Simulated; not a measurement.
# The vacancy V_O (site 1) in Li2Si2O5 (Ccc2) at charge 0, part 2 of 2

Wanted: the geometry of V_O (site 1) at charge 0 in Li2Si2O5 (Ccc2), and the states that it brings. We take a cell of 72 host atoms with 1 O taken out.

Plane-wave PAW DFT, PBEsol; relaxation and single points of a defect supercell.

So far. Step 2 (Relaxing the atoms, PBEsol): Among the atoms that came to bonding distance: Si6–Si23 2.52 Å (from 3.19).

## Step 3: Levels and charges at this geometry

Level of this step: plane-wave PAW DFT, PBEsol; single point of a neutral defect supercell on the structure relaxed with PBEsol.

This run also reports how far each state near the gap is spread.

The input, q0.point/input.yaml:

```yaml
crystal:
  checkpoint: "../q0.relax.run"
  host: checkpoint
basis:
  ecutwfc: 420
  xc_grid: 2
hamiltonian:
  xc: pbesol
kpoints:
  mp_grid: { grid: [1, 1, 1], shift: [0.25, 0.25, 0.25] }
scf:
  occupations: { method: fixed }
  max_iter: 100
output:
  forces: true
  eigenvalues: true
  charged_corrections:
    epsilon: [2.52, 2.54, 2.57]
    static_epsilon: [5.05, 4.97, 5.61]
    defect_position: [0.481821, 0.5, 0.5]
  eigenstates: { localisation: true }
  populations: true
  band_densities: [{ bands: [v1, v1] }, { bands: [c1, c1] }]
  write_density: true
  write_potential: true
  volumetric_format: npy
checkpoint:
  read: "../q0.relax.run"
  write: "../q0.point.run"
  compress: false
  write_wavefunctions: false
  write_every: 100000
```

Launch:

```console
> dft run input.yaml --threads 4 --pin off --max-ram 6594MiB --backend cpu --events-out ev --progress --plain --runs-dir out
```

Numbers of over 12 decimals in the logs are rounded to 6 here.

The program printed:

```text
[...]
crystal.checkpoint: the structure is that of <dir>, a `relax` run, at its step 8: its result, under pbesol at a charge of 0 e; 71 atoms read, 0 with a starting moment; crystal.structure_sha256 for this input is
[...]
Crystal: 71 atoms, lattice volume = 818.790 Å³
Basis set: ecut = 420 eV, 15989 PW (Γ), exchange–correlation on 144×160×108 points (8 copies of the dense FFT grid, shifted against one another)
Bands: 244, of which v1, the nominal top of the filled ones, is band 173 counted from 1 (172 counted from 0)
Symmetry: 1 space group operations
[...]
k-points: 1
[...]
Stability of the state it starts from, as read at its close in the unpolarized treatment: not read negative (Ritz values of 1 − χ₀K, real part plus size of imaginary part, from 1.0 to 1.3, by its mixing steps under no symmetry)
[...]
SCF iter   1: F=—  HF=-35152.511557 eV  |F-HF|=—  |Δ(HF+E_count)|=         —  Δρ=3.03e-6  dr2=4.39e-8  ethr=4.02e-11  ⟨swp⟩=3.0  Hψ=579  notcnv=0
[...]
SCF iter   2: F=-35152.511557 eV  HF=-35152.511557 eV  |F-HF|=8.16e-9  |Δ(HF+E_count)|=   5.57e-9  Δρ=1.34e-6  dr2=1.19e-8  ethr=1.27e-11  ⟨swp⟩=7.0  Hψ=1182  notcnv=0
SCF 1 converged in 2 iterations: F = -35152.511557 eV  dr2 = 1.19e-8
[...]
SCF converged after 2 iterations
Free energy (F): -35152.511557 eV
[...]
Internal energy: -35152.511557 eV  (E = F + TS)
E sigma→0 (E₀):  -35152.511557 eV
Fermi energy:    3.008823 eV
[...]
--- Forces (eV/Å), atoms counted from 1 ---
  atom   1  Li     0.00070782     0.00151341     0.00129156
  atom   2  Li    -0.00003195     0.00017483     0.00007097
  [... 3 atoms left out ...]
  atom   6  Si     0.00124832     0.00107008     0.00116829
  [... 9 atoms left out ...]
  atom  16  O     -0.00026132    -0.00042560    -0.00028011
  [... 6 atoms left out ...]
  atom  23  Si    -0.00158036    -0.00099418     0.00178373
  [... 8 atoms left out ...]
  atom  32  O     -0.00047963     0.00088142    -0.00183149
  [... 10 atoms left out ...]
  atom  43  Si     0.00042644    -0.00087727    -0.00052520
  [... 1 atom left out ...]
  atom  45  O     -0.00036541    -0.00092283     0.00133803
  [... 3 atoms left out ...]
  atom  49  O      0.00022040     0.00036513    -0.00101923
  [... 10 atoms left out ...]
  atom  60  Si    -0.00074648     0.00031768     0.00219822
  [... 9 atoms left out ...]
  atom  70  O      0.00156081     0.00006807    -0.00142782
  atom  71  O     -0.00014978    -0.00055448     0.00013035
  max |Σ_I F_I| component: 9.92e-5 eV/Å
--- Band table (eV) ---
[...]
--- Löwdin populations: 71 sites ---
  site symbol       q [e]
     0     Li      2.2206
     1     Li      2.2218
  [... 3 atoms left out ...]
     5     Si      2.7290
  [... 9 atoms left out ...]
    15      O      6.7991
  [... 6 atoms left out ...]
    22     Si      2.7291
  [... 8 atoms left out ...]
    31      O      6.7991
  [... 10 atoms left out ...]
    42     Si      2.3430
  [... 1 atom left out ...]
    44      O      6.9567
  [... 3 atoms left out ...]
    48      O      6.7902
  [... 10 atoms left out ...]
    59     Si      2.3431
  [... 9 atoms left out ...]
    69      O      6.7902
    70      O      6.9567
  spilling = 0.012549 (of n_electrons = 346.000000)
--- Band densities, each state counted as filled ---
  window                                       electrons  max residual (eV)  cut levels
  bands: [v1, v1]                               2.000000            7.2e-10           0
  bands: [c1, c1]                               2.000000             4.3e-5           0
```

Elapsed: 9.4 s, on 4 threads of Arm Neoverse V2, shared host; peak memory 1.3 GiB.

From eigenstates.tsv, first k-point; energies on the run's zero. The participation number counts the atoms that a state is spread over, of 71; bands count from 0.

```
spin  band  energy (eV)  occupation  participation  largest share on  share
both   167        2.390        2.00           24.1               O10   0.10
both   168        2.405        2.00           14.1               O47   0.18
both   169        2.416        2.00           22.0               O62   0.11
both   170        2.431        2.00           20.3                O9   0.11
both   171        2.473        2.00           19.8               O10   0.12
both   172        3.009        2.00            8.5               Si6   0.17
both   173        8.304        0.00           38.7              Si23   0.08
both   174        8.474        0.00           20.6               Si6   0.14
both   175        8.742        0.00           12.5              Si23   0.18
both   176        9.106        0.00           28.2               Si6   0.11
both   177        9.253        0.00           27.3              Si23   0.11
```

Under PBEsol at one point at (¼, ¼, ¼), the highest filled state is spread over 9 of 71 atoms, and the lowest empty one, 5.29 eV above it, is spread over 39 of 71 atoms.

Valence electrons by atom (Löwdin), nearest atoms first, with the excess over far atoms of the same element, which can also hold differences between inequivalent host sites (the log counts sites from 0):

```
atom  distance from the centre (Å)  electrons  excess
Si23                          1.29      2.729   0.396
 Si6                          1.30      2.729   0.396
 O70                          2.40      6.790  -0.094
 O49                          2.41      6.790  -0.094
 O71                          2.43      6.957   0.072
 O45                          2.43      6.957   0.072
 O32                          2.57      6.799  -0.085
 O16                          2.58      6.799  -0.085
```

Smooth density of the highest filled band in the bc plane at fractional x = 0.483, through the centre, with atoms of Li and Si and O within 0.45 Å of it.

Ten steps, logarithmic in the rise over the least value, from '0' (0.00 Å⁻³) to '9' (0.38 Å⁻³), each cell a mean:
```
000000000001121113454210000000000
000000000000000025765310000000000
010000000000000027975210000000000
110000000000001368853110111000000
000000000000012699500000221100000
000000000000013687411010231000000
000000000000002343221243111000000
000000000000000124431243000000000
000000000000002467753121000000000
000000000000024688864000000000000
000000000000146888763100000000000
000000000000257888642000000000000
000000000010157886421000000000000
000000000133135654100000000000000
000000001143112222100000000000000
000000123122112566420000000000000
000000123100003898520000000000000
000000112100124896310000000000001
000000011011358962000000000000001
000000000012468851000000000000000
000000000012356531111100000000000
000000000012333311232210000000000
```
Columns run along b (11.7 Å), rows up along c (7.9 Å). Atoms in or near the plane, at fractional coordinates: Li at (0.11, 0.12), Li at (0.39, 0.89), Si at (0.10, 0.70), Si at (0.42, 0.34), O at (0.00, 0.50), Li at (0.61, 0.11), Li at (0.89, 0.88), Si at (0.58, 0.66), Si at (0.90, 0.30), O at (0.47, 0.18), O at (0.05, 0.86), O at (0.95, 0.14), O at (0.53, 0.82).

Smooth density of the lowest empty band in the bc plane at fractional x = 0.483, through the centre, with atoms of Li and Si and O within 0.45 Å of it.

Ten steps, logarithmic in the rise over the least value, from '0' (0.01 × 1e-2 Å⁻³) to '9' (3.85 × 1e-2 Å⁻³), each cell a mean:
```
001123444332002344322234444432100
012213444332012345311234445433200
256314433222112467541133445533210
687324321112112479752233355543321
565133211012111367742221355655421
110132353012210034334222245655431
222221453022210024564254145555443
222331120122210147886355135555443
221332112233221268998422134554431
762233333333332268997521344444314
862234333333444257876433344443237
741344433334565335665433333443147
312444432124665223443333332333124
233444322324554321122333211133211
334444335752444310012222012123333
233443346851343122001220133122112
123333235522222344101110232232033
212222222112127962000111112331576
011221111221148961002112233422785
000211222221046641112123344423662
000112333321013322211233444422331
111123333331001233322334444432110
```
Columns run along b (11.7 Å), rows up along c (7.9 Å). Atoms in or near the plane, at fractional coordinates: Li at (0.11, 0.12), Li at (0.39, 0.89), Si at (0.10, 0.70), Si at (0.42, 0.34), O at (0.00, 0.50), Li at (0.61, 0.11), Li at (0.89, 0.88), Si at (0.58, 0.66), Si at (0.90, 0.30), O at (0.47, 0.18), O at (0.05, 0.86), O at (0.95, 0.14), O at (0.53, 0.82).

Electrostatic potential energy in the bc plane at fractional x = 0.483, through the centre, with atoms of Li and Si and O within 0.45 Å of it. With pseudopotentials it is smooth inside the atoms' cores, unlike the true potential.

Ten even steps from '0' (-45 eV) to '9' (10 eV), each cell a mean:
```
998999999999867899999999999997789
843699999998546898799999999974579
411489999997446873269999999853579
302577899997668830158999999865798
544335766898899831267889999888999
861004534899999965423675589999999
840005546999999985100453589999999
741147889999999973001665799999999
655679999999999974125889999999998
226899999999999986668999999999995
027999999999999988889999999999961
159999999999987788999999999999840
699999999999853368999999999998754
899999999877510158999999999874236
899999998446300168999999976740016
999999997456301478999999733510027
899999998788655325999999645620256
699767999998883015987789888765422
697446899999983137864589999887201
886447999999996579744689999997314
986678999999999999756799999999668
998899999999999999888999999999999
```
Columns run along b (11.7 Å; values clipped at the 3rd and 97th percentile), rows up along c (7.9 Å). Atoms in or near the plane, at fractional coordinates: Li at (0.11, 0.12), Li at (0.39, 0.89), Si at (0.10, 0.70), Si at (0.42, 0.34), O at (0.00, 0.50), Li at (0.61, 0.11), Li at (0.89, 0.88), Si at (0.58, 0.66), Si at (0.90, 0.30), O at (0.47, 0.18), O at (0.05, 0.86), O at (0.95, 0.14), O at (0.53, 0.82).

## Step 4: Results

* charge: 0
* total moment: none, the run has no spin polarisation
* energy gained in the first finished relaxation of this state as set up: 1.70 eV, from the randomly displaced start
* largest displacement from the ideal sites: 0.34 Å
* atoms nearest to the centre: Si 1.29, Si 1.30, O 2.40, O 2.41, O 2.43, O 2.43 Å
* highest filled state at the first k-point: spread over 9 of 71 atoms
* lowest empty state at the first k-point: 5.29 eV above it, spread over 39 of 71 atoms

At charge 0 the cell relaxes by 1.70 eV from its start (a figure that depends in part on that start) in its first finished relaxation; after the last one (PBEsol) atoms stand up to 0.34 Å from the ideal sites; at the first k-point the highest filled state is spread over 9 of 71 atoms and the lowest empty one lies 5.29 eV above it. place-levels (PBEsol) holds charge 0 at 0 μB, and puts (+1/0) at 0.39 eV (no change of the lowest state) and (0/−1) at 5.79 eV above the valence top, with a gap of 5.21 eV. The energy fell by 1.705 eV from the randomly displaced start; against the sites as typed, Si23 ends farthest off, by 0.34 Å. Limits: one k-point off the zone centre stands for the whole zone; the images are only 7.9 Å apart; PBEsol makes the gap too small and tends to spread out bound carriers.

[Logs are printed without paths, hosts, clocks, repeated set-up lines and the standing remarks that a program may print on its own settings, such as how far it seeks lower states.]

[Hosts, paths, dates, database ids (printed as entryN), source tags and the programs' standing remarks are cut or masked in the printed files.]

[A defect's name tells the site on which it was built; relaxed atoms can leave that site.]

[For some hosts the program warned that the k-mesh of the response run may be too coarse for force constants and the static dielectric constant; such warnings are not shown here.]
